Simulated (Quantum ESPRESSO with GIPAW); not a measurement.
# 7Li and 17O NMR of Li2O, calculated

Wanted: NMR shieldings for each site of Li2O.

What was measured: 6Li isotropic shift 2.8 ppm, in “The Effect of Disorder on Endogenous MAS-DNP: Study of Silicate Glasses and Crystals” (Thomas et al., J. Phys. Chem. C (2023); PMC10009812), quoting earlier work. Shifts are on the scales named with the reference lines below.

Method: DFT, PBEsol, plane-wave PAW (pslibrary 1.0.0 recipes), scalar-relativistic, GIPAW; a patched development version of the program, in Quantum ESPRESSO with GIPAW 8.0dev (patched build).

**1. Set-up**

It takes space group Fm-3m (No. 225, cubic). Conventional cell: a = 4.610 Å, b = 4.610 Å, c = 4.610 Å, α = 90.00°, β = 90.00°, γ = 90.00°. Nearest to O lie 8 Li at 2.00 Å. Nearest to Li lie 4 O at 2.00 Å. Farther neighbours and most contacts between anions are not listed.

The cell is an entry of the Crystallography Open Database.

**2. Ground state**

GIPAW is a response on top of the ground state, so the wavefunctions come first. Their errors pass straight into the induced current, hence the tight threshold. No empty states are asked for: the response is solved without them. The mesh has a spacing of 0.34 Å⁻¹ at most. The PAW files were made with ld1.x from the pslibrary 1.0.0 recipes, with GIPAW reconstruction switched on.

Input file scf.in:

```
&control
  calculation = 'scf'
  prefix = 'x'
  outdir = './tmp/'
  pseudo_dir = './'
/
&system
  ibrav = 0
  nat = 3
  ntyp = 2
  ecutwfc = 55
  ecutrho = 330
  nbnd = 6
/
&electrons
  conv_thr = 1.0d-10
  mixing_beta = 0.7
  electron_maxstep = 100
/
ATOMIC_SPECIES
  O 15.999 O.pbesol-n-kjpaw_psl.1.0.0-gipaw.UPF
  Li 6.940 Li.pbesol-sl-kjpaw_psl.1.0.0-gipaw.UPF
CELL_PARAMETERS angstrom
  0.00000000 2.30500000 2.30500000
  2.30500000 0.00000000 2.30500000
  2.30500000 2.30500000 0.00000000
ATOMIC_POSITIONS crystal
  O 0.00000000 0.00000000 0.00000000
  Li 0.75000000 0.75000000 0.75000000
  Li 0.25000000 0.25000000 0.25000000
K_POINTS automatic
  7 7 7 0 0 0
```

The run is started by

```bash
$ mpirun -np 4 pw.x -nk 4 -in scf.in > scf.out
```

What it wrote:

```text
using ibrav=0 with symmetry is DISCOURAGED, use correct ibrav instead

     bravais-lattice index     =            0
     lattice parameter (alat)  =       6.1601  a.u.
     unit-cell volume          =     165.2873 (a.u.)^3
     number of atoms/cell      =            3
     number of atomic types    =            2
     number of electrons       =        12.00
     number of Kohn-Sham states=            6
     kinetic-energy cutoff     =      55.0000  Ry
     charge density cutoff     =     330.0000  Ry
     scf convergence threshold =      1.0E-10
     mixing beta               =       0.7000
     number of iterations used =            8  plain     mixing
     Exchange-correlation= SLA-PW-PSX-PSC
                           (   1   4  10   8   0   0   0)
[...]
O                 6.00    15.99900     O ( 1.00)
     Li                3.00     6.94000     Li( 1.00)

     48 Sym. Ops., with inversion, found
[...]
number of k points=    20
[...]
Dense  grid:    16625 G-vectors     FFT dimensions: (  36,  36,  36)

     Smooth grid:     9185 G-vectors     FFT dimensions: (  30,  30,  30)

     Check: negative core charge=   -0.000004

     Initial potential from superposition of free atoms

     starting charge      11.9904, renormalised to      12.0000
     Starting wfcs are   14 randomized atomic wfcs

     Self-consistent Calculation

     iteration #  1     ecut=    55.00 Ry     beta= 0.70
     Davidson diagonalization with overlap
     ethr =  1.00E-02,  avg # of iterations =  1.0

     total energy              =     -70.98445789 Ry
     estimated scf accuracy    <       0.49214217 Ry

     iteration #  2     ecut=    55.00 Ry     beta= 0.70
     Davidson diagonalization with overlap
     ethr =  4.10E-03,  avg # of iterations =  5.3

     total energy              =     -71.15461283 Ry
     estimated scf accuracy    <       0.62057797 Ry

     iteration #  3     ecut=    55.00 Ry     beta= 0.70
     Davidson diagonalization with overlap
     ethr =  4.10E-03,  avg # of iterations =  2.1

     total energy              =     -71.13306313 Ry
     estimated scf accuracy    <       0.11001612 Ry

[...]
total energy              =     -71.26856851 Ry
[...]
iteration # 44     ecut=    55.00 Ry     beta= 0.70
     Davidson diagonalization with overlap
     ethr =  9.05E-13,  avg # of iterations =  2.0

     total energy              =     -71.26856851 Ry
     estimated scf accuracy    <          6.9E-10 Ry

     iteration # 45     ecut=    55.00 Ry     beta= 0.70
     Davidson diagonalization with overlap
     ethr =  9.05E-13,  avg # of iterations =  5.2

     End of self-consistent calculation
     [one-electron energies left out]

!    total energy              =     -71.26856851 Ry
     total all-electron energy =      -180.130874 Ry
     estimated scf accuracy    <          2.7E-11 Ry

     The total energy is the sum of the following terms:
     one-electron contribution =     -26.32635790 Ry
     hartree contribution      =      15.94324096 Ry
     xc contribution           =     -14.61000836 Ry
     ewald contribution        =     -37.29920307 Ry
     one-center paw contrib.   =      -8.97624014 Ry

     convergence has been achieved in  45 iterations
[...]
JOB DONE.
```

The job ended after 7.4 s (4 MPI ranks of Arm Neoverse V1, shared host; peak memory 0.25 GiB; 30 s of CPU time).

It converged in 45 cycles to an estimated accuracy of 3e-11 Ry, on 20 irreducible k-points.

**3. Shieldings**

The job finds the current that a weak uniform field induces (applied as a long wave, q_gipaw) and the field that this current makes at each nucleus. On atoms with p or d valence electrons much of the paramagnetic part arises close to the nucleus, where the PAW partial waves rebuild the true states. pawproj makes the reconstruction use the PAW data sets' own projectors.

Input file nmr.in:

```
&inputgipaw
  job = 'nmr'
  prefix = 'x'
  tmp_dir = './tmp/'
  restart_mode = 'from_scratch'
  verbosity = 'low'
  q_gipaw = 0.01
  spline_ps = .true.
  conv_threshold = 1.0d-11
  use_nmr_macroscopic_shape = .false.
  pawproj(1) = .true.
  pawproj(2) = .true.
/
```

The run is started by

```bash
$ mpirun -np 4 gipaw.x -in nmr.in > nmr.out
```

What it wrote:

```text
[banner, memory and clock lines left out]
[a note of our patched build left out]

     Parallelizing q-star over 1 images

     IMPORTANT: XC functional enforced from input :
     Exchange-correlation= PBESOL
                           (   1   4  10   8   0   0   0)
     Any further DFT definition will be discarded
     Please, verify this is what you really want

     Check: negative core charge=   -0.000004
[...]
alpha_pv=     84.5822 eV

     spline_ps is .false., expect some extrapolation errors

     q-space interpolation up to    66.00 Rydberg

     GIPAW job: nmr
     NMR macroscopic correction: no
[...]
Computing the magnetic susceptibility     isolve=0    ethr=  0.1000E-10
     Starting from scratch
     k-point #    1 of    20      pool #  1    cpu time:       0.4
[...]
End of magnetic susceptibility calculation

     f-sum rule (1st term):
            -9.3446         -0.0000         -0.0000
            -0.0000         -9.3446         -0.0000
            -0.0000         -0.0000         -9.3446

     f-sum rule (2nd term):
            -0.0908         -0.0000         -0.0000
            -0.0000         -0.0908         -0.0000
            -0.0000         -0.0000         -0.0908

     f-sum rule (should be    -9.4349):
            -9.4353         -0.0000         -0.0000
            -0.0000         -9.4353         -0.0000
            -0.0000         -0.0000         -9.4353

[... susceptibilities left out ...]
     Contributions to the NMR chemical shifts: -------------------------------

     Macroscopic shape contribution in ppm:                    0.00
             0.0000          0.0000          0.0000
             0.0000          0.0000          0.0000
             0.0000          0.0000          0.0000

     Core contribution in ppm:

     Atom  1  O   pos: (  0.000000  0.000000  0.000000)  core sigma:         270.50
     Atom  2  Li  pos: (  1.060660  1.060660  1.060660)  core sigma:           0.00
     Atom  3  Li  pos: (  0.353553  0.353553  0.353553)  core sigma:           0.00

     Bare contribution in ppm:

     Atom  1  O   pos: (  0.000000  0.000000  0.000000)  bare sigma:          53.80
[...]
Atom  2  Li  pos: (  1.060660  1.060660  1.060660)  bare sigma:          12.16
[...]
Atom  3  Li  pos: (  0.353553  0.353553  0.353553)  bare sigma:          12.16
[...]
Diamagnetic contribution in ppm:

     Atom  1  O   pos: (  0.000000  0.000000  0.000000)  dia sigma:          17.60
[...]
Atom  2  Li  pos: (  1.060660  1.060660  1.060660)  dia sigma:          68.37
[...]
Atom  3  Li  pos: (  0.353553  0.353553  0.353553)  dia sigma:          68.37
[...]
Paramagnetic contribution in ppm:

     Atom  1  O   pos: (  0.000000  0.000000  0.000000)  para sigma:          69.67
[...]
Atom  2  Li  pos: (  1.060660  1.060660  1.060660)  para sigma:          -3.21
[...]
Atom  3  Li  pos: (  0.353553  0.353553  0.353553)  para sigma:          -3.21
[...]
Paramagnetic US occ-occ contribution in ppm:

     Atom  1  O   pos: (  0.000000  0.000000  0.000000)  para_oo sigma:          -1.02
[...]
Atom  2  Li  pos: (  1.060660  1.060660  1.060660)  para_oo sigma:          -0.01
[...]
Atom  3  Li  pos: (  0.353553  0.353553  0.353553)  para_oo sigma:          -0.01
[...]
Paramagnetic US L_R Q_R contribution in ppm:

     Atom  1  O   pos: (  0.000000  0.000000  0.000000)  para_lq sigma:        -214.18
[...]
Atom  2  Li  pos: (  1.060660  1.060660  1.060660)  para_lq sigma:          -0.32
[...]
Atom  3  Li  pos: (  0.353553  0.353553  0.353553)  para_lq sigma:          -0.32
[...]
Total NMR chemical shifts in ppm: ---------------------------------------
     (adopting the Simpson convention for anisotropy and asymmetry)-----------

     Atom  1  O   pos: (  0.000000  0.000000  0.000000)  Total sigma:         196.37
           196.3721          0.0000         -0.0000
             0.0000        196.3721          0.0000
            -0.0000          0.0000        196.3721

     O       1    anisotropy:     -0.00    eta:    0.0000
[...]
Atom  2  Li  pos: (  1.060660  1.060660  1.060660)  Total sigma:          76.99
            76.9867         -0.0000         -0.0000
             0.0000         76.9867         -0.0000
            -0.0000         -0.0000         76.9867

     Li      2    anisotropy:      0.00    eta:    0.0000
[...]
Atom  3  Li  pos: (  0.353553  0.353553  0.353553)  Total sigma:          76.99
[... its tensor is left out ...]
```

The job ended after 25 s (4 MPI ranks; peak memory 0.19 GiB; 1.7 min of CPU time).

The f-sum rule is met to 4.0e-4 of 9.4 (0.004 %). Converged shieldings require that this miss be small, but a small miss does not prove them.

From the symmetric part of each tensor, with principal values σ11 ≤ σ22 ≤ σ33: σ_iso is their mean, the span is σ33 − σ11 and the skew 3(σ_iso − σ22)/span. (gipaw.x prints an anisotropy in another convention.)

| site | atom no. | atoms in cell | σ_iso (ppm) | span (ppm) | skew |
| --- | --- | --- | --- | --- | --- |
| O | 1 | 1 | 196.4 | 0.0 | - |
| Li | 2 | 2 | 76.99 | 0.00 | - |

The macroscopic shape term is switched off. For a spherical sample the valence susceptibility of this run would add about 6 ppm to every site, a rough estimate, since the susceptibility converges slowly and lacks part of the PAW terms. Differences within the crystal don't depend on it, but shieldings of different compounds can't be compared to better than a few ppm without it.

O and Li sit on cubic site symmetry, where the tensor must be isotropic.

**4. NMR parameters by site**

A shielding is counted from the bare nucleus and a shift from a reference compound, with the opposite sign. Here the reference is a mean over several measured solids, with the slope held at one.

Reference lines, from the same functional and files: 7Li: δ = (87.62 − σ), zero at aqueous Li+, fitted to 7 measured values, from Li2CO3, Li2S, Li2Si2O5, LiBr, LiCl, LiF and LiPF6, with a scatter of 0.91 ppm r.m.s. (this compound left out), with σ taken with the shape term of a sphere (6.5 ppm here). Kinds of site that fitted badly were split off after the misses were seen, so the scatter is that of the points kept.

Covalently bonded atoms count as neighbours within 1.18 times the sum of their radii. Otherwise a cation's neighbours lie within 1.2 times its shortest bond (1.3 for large cations, each anion's radius taken off where they differ), and an anion's are the cations that count it.

| site | atom no. | atoms in cell | surroundings | bonds (Å) | δ_iso (ppm) |
| --- | --- | --- | --- | --- | --- |
| O | 1 | 1 | bound to Li8 | 1.996 | - |
| Li | 2 | 2 | LiO4 | 1.996 | 4.18 |

**5. Against experiment**

| quantity | site | measured | calculated | difference |
| --- | --- | --- | --- | --- |
| 6Li isotropic shift (ppm) | Li | 2.8 | 4.18 | +1.38 |

**6. Outcome**

```
7Li shift                        : 4.18 ppm
17O shielding without shape term : 196.4 ppm
```

What this shows: 7Li has one site (LiO4), with isotropic shift 4.18 ppm. Verdict on the shifts: 7Li good, missed by 1.4 ppm at most, 1.5 times the scatter of its line. No sound run at another cutoff or mesh is at hand, so convergence rests on the f-sum rule and on experience with these files. This build of gipaw.x prints that it is not audited and that its numbers are no references by themselves. It also reports spline_ps as false although the input sets it; why was not traced. pw.x warned of eigenvalues not converged in some cycles of 5 ground-state runs, which then met the threshold.

[Banner, clock, file and message-heading lines were taken out of the pw.x and gipaw.x logs.]

[Logs are printed without paths, hosts, clocks, repeated set-up lines and the standing remarks that a program may print on its own settings, such as how far it seeks lower states.]

[Hosts, paths, dates, database ids (printed as entryN), source tags and the programs' standing remarks are cut or masked in the printed files.]

[Where no reference line passes its bar on scatter, no shift is given, so a measured shift of this compound may stand uncompared.]
